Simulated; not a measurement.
# GaN (F-43m): phonon inputs changed, part 3 of 3

Aim: a phonon run on GaN (F-43m) at the usual settings, then tests of other inputs against it.

DFT LDA, scalar-relativistic, plane waves, PAW; PAW set soft_1.

So far, highest frequency on the path or at a solved wavevector (cm⁻¹): step 3 (phonons on a q mesh) 731; step 6 (q mesh 2×2×2, occupations Gaussian, smearing width 0.3 eV) 731.

### Step 7. Test: SCF threshold 1e-07 eV

The change under test: SCF threshold 1e-07 eV. Left out, the threshold of a response run is 1e-10 eV or tighter, since second derivatives need a tighter ground state than energies do; the typed value is looser. Against the base run the input also has a 2×2×2 q mesh and its own field response in place of the typed tensors.

input.yaml reads:

```yaml
crystal:
  lattice:
    - [0.0, 2.2276025128, 2.2276025128]
    - [2.2276025128, 0.0, 2.2276025128]
    - [2.2276025128, 2.2276025128, 0.0]
  atoms:
    - { symbol: Ga, position: [0.0, 0.0, 0.0] }
    - { symbol: "N", position: [0.75, 0.75, 0.75] }
kpoints:
  mp_grid: { grid: [12, 12, 12] }
hamiltonian:
  xc: lda
  pseudopotentials: { kind: paw, paw: { folder: soft_1 }, xc_functional: pbe }
scf:
  occupations: { method: fixed }
  convergence: { dr2_threshold: 1.0e-07 }
output:
  eigenvalues: true
phonons:
  method: dfpt
  dielectric: true
  rigid_motions: translations
  qmesh: [2, 2, 2]
  temperatures: { t_max: 1000, t_step: 50 }
  qpath:
    path:
      - [[0.0, 0.0, 0.0], [-0.5, -0.5, 0.0], [-0.375, -0.375, 0.25]]
      - [[-0.375, 0.0, 0.375], [0.0, 0.0, 0.0], [0.0, 0.0, 0.5], [-0.5, -0.25, 0.25], [-0.5, -0.5, 0.0]]
    npoints: 10
```

Command:

```bash
> dft run input.yaml --threads 4 --pin off --max-ram 10240MiB --backend cpu --events-out ev --progress --plain --runs-dir out
```

Numbers of over 12 decimals in the logs are rounded to 6 here.

What it wrote:

```text
[...]
Crystal: 2 atoms, lattice volume = 22.108 Å³
Basis set: ecut = 420 eV, 411 PW (Γ), exchange–correlation on 48×48×48 points (8 copies of the dense FFT grid, shifted against one another)
Bands: 13, of which v1, the nominal top of the filled ones, is band 9 counted from 1 (8 counted from 0)
Symmetry: 24 space group operations
k-points: 280 of 1728 (irreducible under 4 space group operations, time reversal used)
[...]
SCF iter   1: F=—  HF=-4082.731356 eV  |F-HF|=—  |Δ(HF+E_count)|=         —  Δρ=1.07e-1  dr2=2.22e0  ethr=3.10e-3  ⟨swp⟩=4.0  Hψ=16111  notcnv=0  defer=370
[...]
SCF iter   7: F=-4082.087849 eV  HF=-4082.087849 eV  |F-HF|=5.52e-9  |Δ(HF+E_count)|=   2.63e-7  Δρ=1.19e-5  dr2=1.43e-8  ethr=5.56e-10  ⟨swp⟩=7.6  Hψ=25249  notcnv=0
SCF 1 converged in 7 iterations: F = -4082.087849 eV  dr2 = 1.43e-8
[...]
Bands: 10, of which v1, the nominal top of the filled ones, is band 9 counted from 1 (8 counted from 0)
k-points: 182 of 1728 (irreducible under 6 space group operations, time reversal used)
[...]
Eigensolver: Dense (182 Hₖ)
SCF iter   1: F=—  HF=-4082.089780 eV  |F-HF|=—  |Δ(HF+E_count)|=         —  Δρ=4.92e-4  dr2=9.20e-6  ethr=1.00e-1
[...]
SCF iter   4: F=-4082.089780 eV  HF=-4082.089780 eV  |F-HF|=5.99e-9  |Δ(HF+E_count)|=   1.02e-6  Δρ=1.34e-5  dr2=1.55e-8  ethr=1.25e-8
SCF 1 converged in 4 iterations: F = -4082.089780 eV  dr2 = 1.55e-8
[...]
SCF converged after 7 iterations
Free energy (F): -4082.087849 eV
[...]
Internal energy: -4082.087849 eV  (E = F + TS)
E sigma→0 (E₀):  -4082.087849 eV
Fermi energy:    9.805489 eV
[...]
--- Band table (eV; the first three rows and the last of 280) ---
  k-point 0: bands = [... 5 lower, -3.4683, 9.8055, 9.8055, 9.8055, 11.7667, 20.1473, 20.1473, 20.1473]
  k-point 1: bands = [... 5 lower, -3.4695, 8.9955, 9.7253, 9.7253, 12.3903, 19.7770, 20.2706, 20.2706]
  k-point 2: bands = [... 5 lower, -3.4702, 7.5114, 9.5174, 9.5174, 13.3165, 19.0935, 20.5187, 20.5187]
  k-point 279: bands = [... 5 lower, -1.2721, 3.8936, 5.9120, 5.9422, 15.9946, 18.3826, 20.2309, 20.8609]
[...]
ASR residual: 1.062e-2 → 0.000e0 eV/Å²; symmetrization residual: 2.941e-8 eV/Å²
  ASR residual per site (eV/Å²): 5.73e-4 1.06e-2
  Γ frequencies (cm⁻¹): 0.00 0.00 0.00 552.51 552.51 552.51
  ε∞ (high-frequency dielectric tensor):
        5.757671    -0.000000    -0.000000
       -0.000000     5.757671     0.000000
       -0.000000     0.000000     5.757671
  ε⁰ (static dielectric tensor: ions relaxed, cell fixed):
       10.086546    -0.000000    -0.000000
       -0.000000    10.086546    -0.000000
       -0.000000    -0.000000    10.086546
  ε⁰ − ε∞ (ionic part):
        4.328875    -0.000000     0.000000
       -0.000000     4.328875    -0.000000
        0.000000    -0.000000     4.328875
[...]
Born effective charges Z* (e; rows j = field, columns β = displacement):
    site 0:
         2.63155   -0.00000   -0.00000
        -0.00000    2.63155    0.00000
         0.00000    0.00000    2.63155
    site 1:
        -2.63155    0.00000    0.00000
         0.00000   -2.63155   -0.00000
        -0.00000   -0.00000   -2.63155
  Z* charge neutrality: 4.847e-4 e pre-enforcement
  solved inside a basis spanned on kpoints, on 12×12×12 k-points, its susceptibility summed on 16×16×16: ε∞ is read to err by 1.5e-2, Z* by 2.3e-2 e (field_mesh: kpoints solves on kpoints); Z* is corrected for what the basis lacks
  optical modes at Γ without the LO–TO term, one row a degenerate level:
      ω (cm⁻¹)  modes    IR ((D/Å)²/amu)
        552.51      3            41.0928
  optical modes at Γ + LO–TO along q̂ = [1.0000, 0.0000, 0.0000]:
      ω (cm⁻¹)  modes    IR ((D/Å)²/amu)
        552.51      2            27.3952
        731.29      1            13.6976
  optical modes at Γ + LO–TO along q̂ = [0.0000, 1.0000, 0.0000]:
      ω (cm⁻¹)  modes    IR ((D/Å)²/amu)
        552.51      2            27.3952
        731.29      1            13.6976
  optical modes at Γ + LO–TO along q̂ = [0.0000, 0.0000, 1.0000]:
      ω (cm⁻¹)  modes    IR ((D/Å)²/amu)
        552.51      2            27.3952
        731.29      1            13.6976
--- Phonons (arbitrary-q DFPT): 3 irreducible q on the 2×2×2 mesh ---
[...]
interpolated dispersion: 63 rows × 6 modes
[...]
```

Elapsed: 38 s, on 4 threads of Intel Xeon Platinum 8488C (Sapphire Rapids), shared host; peak memory 0.89 GiB.

This step gave:

```
sum-rule residual before enforcement     : 0.01062 eV/Å²
miss of the charge sum rule              : 4.85e-4 e
estimated error of the Born charges      : 0.02338 e
largest Born charge (third of the trace) : 2.631 e
```

Frequencies (cm⁻¹) solved at each irreducible wavevector; negative means imaginary. Frequencies by wavevector, by row:

```tsv
q in reciprocal lattice units	star	mode 1	mode 2	mode 3	mode 4	mode 5	mode 6
0 0 0	1	0	0	0	552.5	552.5	552.5
0 0 -0.5	4	137.5	137.5	341.2	576.5	576.5	698.1
0 -0.5 -0.5	3	193.3	193.3	346.7	615.8	615.8	688.6
```

Without the LO-TO term. Patterns of degenerate modes are one choice out of their space. Modes at Γ, with each element's share of the kinetic energy:

```tsv
mode	frequency (cm⁻¹)	symmetry	Ga %	N %
1	0.0	acoustic	83	17
2	0.0	acoustic	83	17
3	0.0	acoustic	83	17
4	552.5	T2	17	83
5	552.5	T2	17	83
6	552.5	T2	17	83
```

With SCF threshold 1e-07 eV the modes at Γ move by less than 0.1 cm⁻¹.

### Step 8. Results

```yaml
highest_optical_mode_at_the_zone_centre_no_lo_to_term_base: 553 cm⁻¹
lowest_optical_zone_centre_mode_base: 553 cm⁻¹
highest_optical_mode_at_the_zone_centre_no_lo_to_term_spin_polarisation_on: 553 cm⁻¹
lowest_optical_zone_centre_mode_spin_polarisation_on: 553 cm⁻¹
highest_optical_mode_at_the_zone_centre_no_lo_to_term_gaussian_smearing_0p3_ev: 553 cm⁻¹
lowest_optical_zone_centre_mode_gaussian_smearing_0p3_ev: 553 cm⁻¹
highest_optical_mode_at_the_zone_centre_no_lo_to_term_scf_threshold_1e_07_ev: 553 cm⁻¹
lowest_optical_zone_centre_mode_scf_threshold_1e_07_ev: 553 cm⁻¹
```

With three SCF iterations the run did not converge: too few SCF iterations. With spin polarisation on the modes at Γ move by less than 0.1 cm⁻¹. With Gaussian smearing 0.3 eV the modes at Γ move by less than 0.1 cm⁻¹. With SCF threshold 1e-07 eV the modes at Γ move by less than 0.1 cm⁻¹. The program warns that the interpolation holds no quadrupole term, so branches close to Γ can be off in this crystal. The PAW files were made for PBE and serve the other functionals too. These are harmonic frequencies at zero temperature: anharmonic shifts, linewidths and thermal expansion are left out.

[Logs are printed without paths, hosts, clocks, repeated set-up lines and the standing remarks that a program may print on its own settings, such as how far it seeks lower states.]

[Hosts, paths, dates, database ids (printed as entryN), source tags and the programs' standing remarks are cut or masked in the printed files.]
